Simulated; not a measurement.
**Mo (Im-3m): phonon-mediated transition temperature**

Aim: the phonon-mediated transition temperature of Mo (Im-3m) at ambient pressure, over a range of μ*. The cell shown first is a relaxed one, from steps not shown here.

Calculated with an electronic-structure code; DFT PBE, scalar-relativistic, plane waves, PseudoDojo norm-conserving pseudopotentials, in the first sound run; inputs show where later runs differ.

**What experiment says.**

“Localization of electronic states resulting from electronic topological transitions in the Mo1-xRex alloys: A photoemission study” (2020, arxiv:2005.12835) quotes from earlier work for Mo (from earlier experiments): superconducting transition temperature (superconducting transition temperature, x = 0) 0.9 K.

### Step 1. The cell after earlier relaxation steps

Symmetry: Im-3m, No. 229, cubic system. The conventional cell has a = 3.164 Å, b = 3.164 Å, c = 3.164 Å, α = 90.00°, β = 90.00°, γ = 90.00°. Nearest to Mo lie 8 Mo at 2.74 Å.

### Step 2. Electron–phonon run: PseudoDojo files

The run that gives the couplings also evaluates McMillan's and Allen and Dynes's formulas and, where asked, the Eliashberg equations, over a range of μ*.

input.yaml reads:

```yaml
crystal:
  lattice:
    - [-1.582144068, 1.582144068, 1.582144068]
    - [1.582144068, -1.582144068, 1.582144068]
    - [1.582144068, 1.582144068, -1.582144068]
  atoms:
    - { symbol: Mo, position: [0.0, 0.0, 0.0] }
kpoints:
  mp_grid: { grid: [9, 9, 9] }
hamiltonian:
  xc: pbe
  pseudopotentials: { kind: nc, accuracy: standard }
scf:
  occupations: { method: methfessel_paxton, width: 0.2 }
output:
  eigenvalues: true
phonons:
  method: dfpt
  qmesh: [3, 3, 3]
  temperatures: { t_max: 1000, t_step: 50 }
  qpath:
    path:
      - [[0.0, 0.0, 0.0], [0.5, -0.5, 0.5], [0.0, 0.0, 0.5], [0.0, 0.0, 0.0], [0.25, 0.25, 0.25], [0.5, -0.5, 0.5]]
      - [[0.25, 0.25, 0.25], [0.0, 0.0, 0.5]]
    npoints: 10
  electrical_resistivity:
    mesh: [16, 16, 16]
    temperatures: [20.0, 50.0, 80.0, 100.0, 150.0, 200.0, 273.0, 300.0, 400.0, 500.0, 600.0, 800.0]
  superconductivity: { mesh: [16, 16, 16], eliashberg_equations: false }
```

Run with:

```
$ dft run input.yaml --threads 4 --pin off --max-ram 10240MiB --backend cpu --events-out ev --progress --plain --runs-dir out
```

Numbers of over 12 decimals in the logs are rounded to 6 here.

The log of the run:

```text
Engine: dft, x86_64-unknown-linux-gnu
Pseudopotentials: kind: nc
Pseudopotential: Mo, nc, valence charge 14, recommended cutoff 1088.45545 eV (normal), Mo.nc.paw (PseudoDojo's, or run here from an input of PseudoDojo's; its table is named by hamiltonian.pseudopotentials.accuracy)
Functional definition: PBE
  parameter kappa = 0.804
  parameter beta = 0.066725
  exchange = pbe_x(kappa = kappa, mu = beta*pi^2/3)
  correlation = pbe_c(beta = beta)
Crystal: 1 atoms, lattice volume = 15.842 Å³
Basis set: ecut = 1088.45545 eV, 1289 PW (Γ), exchange–correlation on 60×60×60 points (8 copies of the dense FFT grid, shifted against one another)
Bands: 11, of which v1, the nominal top of the filled ones, is band 7 counted from 1 (6 counted from 0)
Symmetry: 48 space group operations
k-points: 35 of 729
Non-local potential: Mo, projectors of the file, l = 0: 2, l = 1: 2, l = 2: 2
Initial density: superposition of atomic densities (chi_scale 0.1, normalization cell)
Initial wavefunctions: pseudopotential atomic-orbital guess
Functional: x = pbe(κ = 0.804, μ = 0.219515), c = pbe(β = 0.066725)
SCF iter   1: F=—  HF=-1913.009293 eV  |F-HF|=—  |Δ(HF+E_count)|=         —  Δρ=1.09e-1  dr2=1.80e0  ethr=3.10e-3  ⟨swp⟩=5.7  Hψ=2660  notcnv=0
preconditioner: auto → none  [metal: Δε(μ)=0.043 eV  Ē_g=8.556 eV  σ=0.200 eV  W_gap=0.18  n_scr=0 (ndim 8)  ℏωp=22.9 eV  f_vac=0.000  D(μ)=1.00/eV (n_scr^D=12)]
SCF iter   2: F=—  HF=-1912.398616 eV  |F-HF|=—  |Δ(HF+E_count)|=   6.11e-1  S|Δr|=    0.00e0  Δρ=3.24e-2  dr2=5.29e-2  ethr=3.10e-3  ⟨swp⟩=3.1  Hψ=1111  notcnv=0  defer=3
SCF iter   3: F=—  HF=-1912.394235 eV  |F-HF|=—  |Δ(HF+E_count)|=   4.38e-3  S|Δr|=    0.00e0  Δρ=1.29e-2  dr2=7.99e-3  ethr=3.78e-4  ⟨swp⟩=1.0  Hψ=406  notcnv=0  defer=3
SCF iter   4: F=—  HF=-1912.394028 eV  |F-HF|=—  |Δ(HF+E_count)|=   2.07e-4  S|Δr|=    0.00e0  Δρ=6.04e-4  dr2=1.59e-5  ethr=5.71e-5  ⟨swp⟩=1.0  Hψ=385  notcnv=0  defer=3
SCF iter   5: F=—  HF=-1912.394097 eV  |F-HF|=—  |Δ(HF+E_count)|=   6.86e-5  S|Δr|=    0.00e0  Δρ=1.11e-4  dr2=2.35e-7  ethr=1.14e-7  ⟨swp⟩=3.0  Hψ=731  notcnv=0  defer=3
SCF iter   6: F=—  HF=-1912.394096 eV  |F-HF|=—  |Δ(HF+E_count)|=   1.15e-6  S|Δr|=    0.00e0  Δρ=6.94e-6  dr2=4.87e-9  ethr=1.68e-9  ⟨swp⟩=2.4  Hψ=606  notcnv=0  defer=3
SCF iter   7: F=—  HF=-1912.394096 eV  |F-HF|=—  |Δ(HF+E_count)|=  9.89e-10  S|Δr|=    0.00e0  Δρ=1.37e-6  dr2=5.98e-11  ethr=3.48e-11  ⟨swp⟩=2.1  Hψ=618  notcnv=0  defer=3
SCF iter   8: F=-1912.394096 eV  HF=-1912.394096 eV  |F-HF|=4.55e-13  |Δ(HF+E_count)|=  1.59e-12  S|Δr|=    0.00e0  Δρ=5.13e-8  dr2=2.34e-13  ethr=1.00e-12  ⟨swp⟩=9.2  Hψ=2554  notcnv=0
SCF 1 converged in 8 iterations: F = -1912.394096 eV  dr2 = 2.34e-13
NSCF: frozen V_eff on 35 k-points
WARN: eigensolver did not converge in 19 slots of this pass, the one above among them; of largest residual over every band (k=5): 1 band(s) unlocked (lowest unlocked band 10, counted from 0; max residual 4.33e-2 eV among the unlocked bands, 4.33e-2 eV over every band); of lowest unlocked band (k=1): band 10
NSCF: frozen V_eff on 75 k-points
DFPT response loops at q = (0, 0, 0) (fractional): preconditioner auto → Kerker (q_TF=auto, 2.673 Å⁻¹) (partly filled bands, converged f_vac=0.000); β = 1.00, the filter's whole step (`scf.mixing.beta` (0.50) is not read by the response loops under this deck's `scf.mixing.preconditioner`; to damp them name `kerker` or `kerker_dos`, under which they read `scf.mixing.beta`, and type it under 1.00, their step now; both keys bind the ground state too); Broyden in place of MSR1
NSCF: frozen V_eff on 810 k-points
DFPT response loops at q = (0, 0, 0.333333) (fractional): mixed as the last ones told, above
NSCF: frozen V_eff on 810 k-points
DFPT response loops at q = (0, 0.333333, 0.333333) (fractional): mixed as the last ones told, above
NSCF: frozen V_eff on 450 k-points
DFPT response loops at q = (0.333333, 0.333333, -0.333333) (fractional): mixed as the last ones told, above
SCF iter   1: F=—  HF=-1913.009293 eV  |F-HF|=—  |Δ(HF+E_count)|=         —  Δρ=1.09e-1  dr2=1.80e0  ethr=3.10e-3  ⟨swp⟩=5.7  Hψ=2660  notcnv=0
SCF iter   2: F=—  HF=-1912.398616 eV  |F-HF|=—  |Δ(HF+E_count)|=   6.11e-1  S|Δr|=    0.00e0  Δρ=3.24e-2  dr2=5.29e-2  ethr=3.10e-3  ⟨swp⟩=3.1  Hψ=1111  notcnv=0  defer=3
SCF iter   3: F=—  HF=-1912.394235 eV  |F-HF|=—  |Δ(HF+E_count)|=   4.38e-3  S|Δr|=    0.00e0  Δρ=1.29e-2  dr2=7.99e-3  ethr=3.78e-4  ⟨swp⟩=1.0  Hψ=406  notcnv=0  defer=3
SCF iter   4: F=—  HF=-1912.394028 eV  |F-HF|=—  |Δ(HF+E_count)|=   2.07e-4  S|Δr|=    0.00e0  Δρ=6.04e-4  dr2=1.59e-5  ethr=5.71e-5  ⟨swp⟩=1.0  Hψ=385  notcnv=0  defer=3
SCF iter   5: F=—  HF=-1912.394097 eV  |F-HF|=—  |Δ(HF+E_count)|=   6.86e-5  S|Δr|=    0.00e0  Δρ=1.11e-4  dr2=2.35e-7  ethr=1.14e-7  ⟨swp⟩=3.0  Hψ=731  notcnv=0  defer=3
SCF iter   6: F=—  HF=-1912.394096 eV  |F-HF|=—  |Δ(HF+E_count)|=   1.15e-6  S|Δr|=    0.00e0  Δρ=6.94e-6  dr2=4.87e-9  ethr=1.68e-9  ⟨swp⟩=2.4  Hψ=606  notcnv=0  defer=3
SCF iter   7: F=—  HF=-1912.394096 eV  |F-HF|=—  |Δ(HF+E_count)|=  9.89e-10  S|Δr|=    0.00e0  Δρ=1.37e-6  dr2=5.98e-11  ethr=3.48e-11  ⟨swp⟩=2.1  Hψ=618  notcnv=0  defer=3
SCF iter   8: F=-1912.394096 eV  HF=-1912.394096 eV  |F-HF|=2.27e-13  |Δ(HF+E_count)|=  6.82e-12  S|Δr|=    0.00e0  Δρ=5.12e-8  dr2=2.24e-13  ethr=1.00e-12  ⟨swp⟩=3.9  Hψ=1115  notcnv=0
SCF 2 converged in 8 iterations: F = -1912.394096 eV  dr2 = 2.24e-13
NSCF: frozen V_eff on 35 k-points
NSCF: frozen V_eff on 72 k-points
[...]
SCF converged after 8 iterations
Stability not checked: this state was not tested for a lower state beside it, because cold or Methfessel-Paxton smearing, or corrected tetrahedra, fill the levels in a way that the test cannot read (fill_not_monotonic; see scf.lower_state_search)
Free energy (F): -1912.394096 eV
Harris-Foulkes:  -1912.394096 eV  (|F-HF|=4.55e-13)
Internal energy: -1912.393606 eV  (E = F + TS)
E sigma→0 (E₀):  -1912.393973 eV
Entropy (-TS):   -0.000490 eV (-0.490 meV/atom)
Fermi energy:    21.035706 eV
--- Per-component energies (eV) ---
  E_band       = -55.748938
  E_kinetic    = 604.840283
  E_local      = -1092.100890  (includes V_loc(G=0)·N_el)
  E_nonlocal   = 234.170364
  E_hartree    = 244.132478
  E_xc         = -280.461072
  E_vxc        = -290.923664  (∫ρ·V_xc dr)
  E_ewald      = -1622.974769
  E_smearing   = -0.000490  (= −TS)
  E_closure    = -0.000000  (closes the sum)
  Σ components = -1912.394096   (vs F -1912.394096, Δ=0.00e0)
--- Band table (eV; the first three rows and the last of 35) ---
  k-point 0: bands = [... 3 lower, -13.5495, 13.8549, 19.7005, 19.7005, 19.7005, 22.6715, 22.6715, 35.9502]
[...]
300.00      6.3244e0              no      6.3244e0      6.3244e0      6.3244e0        6.7757e0          6.8007e0
    400.00      8.6980e0              no      8.6980e0      8.6980e0      8.6980e0        9.3309e0          9.3468e0
    500.00      1.1023e1              no      1.1023e1      1.1023e1      1.1023e1        1.1870e1          1.1841e1
    600.00      1.3319e1              no      1.3319e1      1.3319e1      1.3319e1        1.4412e1          1.4303e1
    800.00      1.7842e1              no      1.7842e1      1.7842e1      1.7842e1        1.9535e1          1.9152e1
  mean free path at 20 K (of a tensor a third of its trace): 80440 nm by what each carries, 44946 by the Fermi surface alone
  Hall coefficient in a weak field at 20 K (a third of the trace): 1.347e-10 m³/C (as a tensor it moves by 2.7 % between the two finest meshes); by each state's relaxation time: (none: it, or that of a finer mesh, parts from a neighbouring mesh's by over half of the finer one's); by a constant relaxation time: 8.940e-11 m³/C
  mean free path at 50 K (of a tensor a third of its trace): 576 nm by what each carries, 453 by the Fermi surface alone
  Hall coefficient in a weak field at 50 K (a third of the trace): 1.432e-10 m³/C (as a tensor it moves by 0.5 % between the two finest meshes); by each state's relaxation time: 1.554e-10 m³/C; by a constant relaxation time: 9.040e-11 m³/C
  mean free path at 80 K (of a tensor a third of its trace): 113 nm by what each carries, 91.0 by the Fermi surface alone
  Hall coefficient in a weak field at 80 K (a third of the trace): 1.711e-10 m³/C (as a tensor it moves by 5.3 % between the two finest meshes); by each state's relaxation time: 1.881e-10 m³/C; by a constant relaxation time: 9.087e-11 m³/C
  mean free path at 100 K (of a tensor a third of its trace): 63.3 nm by what each carries, 52.0 by the Fermi surface alone
  Hall coefficient in a weak field at 100 K (a third of the trace): 1.753e-10 m³/C (as a tensor it moves by 5.8 % between the two finest meshes); by each state's relaxation time: 1.905e-10 m³/C; by a constant relaxation time: 9.106e-11 m³/C
  mean free path at 150 K (of a tensor a third of its trace): 28.5 nm by what each carries, 24.1 by the Fermi surface alone
  Hall coefficient in a weak field at 150 K (a third of the trace): 1.769e-10 m³/C (as a tensor it moves by 5.9 % between the two finest meshes); by each state's relaxation time: 1.880e-10 m³/C; by a constant relaxation time: 9.133e-11 m³/C
  mean free path at 200 K (of a tensor a third of its trace): 18.5 nm by what each carries, 15.9 by the Fermi surface alone
  Hall coefficient in a weak field at 200 K (a third of the trace): 1.769e-10 m³/C (as a tensor it moves by 5.7 % between the two finest meshes); by each state's relaxation time: 1.864e-10 m³/C; by a constant relaxation time: 9.147e-11 m³/C
  mean free path at 273 K (of a tensor a third of its trace): 12.5 nm by what each carries, 10.8 by the Fermi surface alone
  Hall coefficient in a weak field at 273 K (a third of the trace): 1.773e-10 m³/C (as a tensor it moves by 5.6 % between the two finest meshes); by each state's relaxation time: 1.859e-10 m³/C; by a constant relaxation time: 9.159e-11 m³/C
  mean free path at 300 K (of a tensor a third of its trace): 11.2 nm by what each carries, 9.68 by the Fermi surface alone
  Hall coefficient in a weak field at 300 K (a third of the trace): 1.775e-10 m³/C (as a tensor it moves by 5.6 % between the two finest meshes); by each state's relaxation time: 1.859e-10 m³/C; by a constant relaxation time: 9.162e-11 m³/C
  mean free path at 400 K (of a tensor a third of its trace): 8.15 nm by what each carries, 7.04 by the Fermi surface alone
  Hall coefficient in a weak field at 400 K (a third of the trace): 1.783e-10 m³/C (as a tensor it moves by 5.6 % between the two finest meshes); by each state's relaxation time: 1.863e-10 m³/C; by a constant relaxation time: 9.164e-11 m³/C
  mean free path at 500 K (of a tensor a third of its trace): 6.46 nm by what each carries, 5.55 by the Fermi surface alone
  Hall coefficient in a weak field at 500 K (a third of the trace): 1.794e-10 m³/C (as a tensor it moves by 5.5 % between the two finest meshes); by each state's relaxation time: 1.871e-10 m³/C; by a constant relaxation time: 9.156e-11 m³/C
  mean free path at 600 K (of a tensor a third of its trace): 5.37 nm by what each carries, 4.60 by the Fermi surface alone
  Hall coefficient in a weak field at 600 K (a third of the trace): 1.805e-10 m³/C (as a tensor it moves by 5.5 % between the two finest meshes); by each state's relaxation time: 1.879e-10 m³/C; by a constant relaxation time: 9.139e-11 m³/C
  mean free path at 800 K (of a tensor a third of its trace): 4.05 nm by what each carries, 3.43 by the Fermi surface alone
  Hall coefficient in a weak field at 800 K (a third of the trace): 1.828e-10 m³/C (as a tensor it moves by 5.2 % between the two finest meshes); by each state's relaxation time: 1.897e-10 m³/C; by a constant relaxation time: 9.082e-11 m³/C
  the resistivity times a path that all electrons share, by the Fermi surface of the deck's mesh alone (a third of the trace): 6.120e-16 Ω·m²
  not converged in the mesh (λ; λ_tr; the resistivity at 20 K by 8.33 %; the resistivity at 50 K by 9.34 %; the resistivity at 80 K by 12.57 %; the resistivity at 100 K by 13.44 %; the resistivity at 150 K by 14.17 %; the resistivity at 200 K by 14.27 %; the resistivity at 273 K by 14.17 %; the resistivity at 300 K by 14.11 %; the resistivity at 400 K by 13.84 %; the resistivity at 500 K by 13.53 %; the resistivity a [...]
  vibrations of 27 cells: unjudged by the run; compare a larger repeat
  the changes of the potential over all sites missed a rigid shift's by 0.00 % (the site terms' by 0.00 %)
  at the force constants' own smearing the fine mesh and the k-points of their solves give squared frequencies that differ by 15.3 % of the larger at the most, at (0.3333, 0.3333, -0.3333)
--- Superconductivity: potentials and phonons of a 3×3×3 supercell ---
  pairing by harmonic phonons, in the closed forms alone; spin fluctuations are left out, and so is spin–orbit coupling
           mesh         λ    ħω_log (meV)  μ* declared at (meV)
       16×16×16    0.4535          21.690               22.934
          8×8×8    0.4792          22.027               23.148
          4×4×4    0.5161          21.919               22.821
  λ by the species' shares of the modes' patterns: Mo 0.4535
  transition temperature on the deck's mesh (K), isotropic and anisotropic, restricted to the Fermi surface (FSR) and over the full bandwidth (FBW), and the last with the density of states resolved in a narrower window:
        μ*   McMillan   Allen–Dynes      iso. FSR      iso. FBW    aniso. FSR    aniso. FBW  narrow window
      0.08      2.828         2.881             -             -             -             -              -
      0.10      2.015         2.050             -             -             -             -              -
      0.12      1.355         1.376             -             -             -             -              -
      0.13      1.082         1.098             -             -             -             -              -
      0.14      0.846         0.858             -             -             -             -              -
      0.16      0.479         0.485             -             -             -             -              -
      0.20      0.099         0.100             -             -             -             -              -
  not judged without the Eliashberg equations: between neighbouring meshes, the two finest first, λ moves by 5.65 % and 7.71 %
  vibrations of 27 cells: unjudged by the run; compare a larger repeat
  the changes of the potential over all sites missed a rigid shift's by 0.00 % (the site terms' by 0.00 %)
  at the force constants' own smearing the fine mesh and the k-points of their solves give squared frequencies that differ by 15.3 % of the larger at the most, at (0.3333, 0.3333, -0.3333)
```

Run time: 88 s. Hardware: 4 threads of Intel Xeon Platinum 8488C (Sapphire Rapids), shared host; peak memory 2.5 GiB.

In the SCF lines HF is the Harris–Foulkes energy and dr2 the Hartree energy of the density residual, in eV; the loop may stop once dr2 is under the threshold and the program's other checks hold. Hψ counts applications of the Hamiltonian.

This step gave:

```yaml
volume_per_atom: 15.84 Å³
metallic_on_mesh: yes
gap_on_the_k_mesh: 0 eV
zero_point_energy: 0.03437 eV/cell
share_of_imaginary_modes_in_the_plain_interpolation_between_solved_wavevectors: 0
highest_frequency_solved_or_plainly_interpolated: 253.1 cm⁻¹
debye_temperature_second_moment: 352 K
resistivity_at_300_k: 6.324 μΩ cm
coupling_constant_lambda: 0.4535
density_of_states_at_the_fermi_level: 0.3078 states/eV a spin and cell
log_mean_phonon_energy_omega_log: 21.69 meV
transport_coupling_constant_lambda_tr: 0.4175, 0.4175, 0.4175 (xx, yy, zz)
drude_plasma_energy: 8.371, 8.371, 8.371 eV (xx, yy, zz)
resistivity_times_mean_free_path: 6.12, 6.12, 6.12 × 10⁻¹⁶ Ω m² (xx, yy, zz)
second_moment_phonon_energy_omega: 22.93 meV
coupling_lambda_by_branch: 0.203, 0.137, 0.114 (branches by rank of frequency)
```

Transition temperatures:

| μ* | McMillan Tc (K) | Allen–Dynes Tc (K) |
| --- | --- | --- |
| 0.08 | 2.83 | 2.88 |
| 0.1 | 2.01 | 2.05 |
| 0.12 | 1.35 | 1.38 |
| 0.13 | 1.08 | 1.1 |
| 0.14 | 0.846 | 0.858 |
| 0.16 | 0.479 | 0.485 |
| 0.2 | 0.0987 | 0.0998 |

[end of part 1 of 2]

[Logs are printed without paths, hosts, clocks, repeated set-up lines and the standing remarks that a program may print on its own settings, such as how far it seeks lower states.]

[Hosts, paths, dates, database ids (printed as entryN), source tags and the programs' standing remarks are cut or masked in the printed files.]
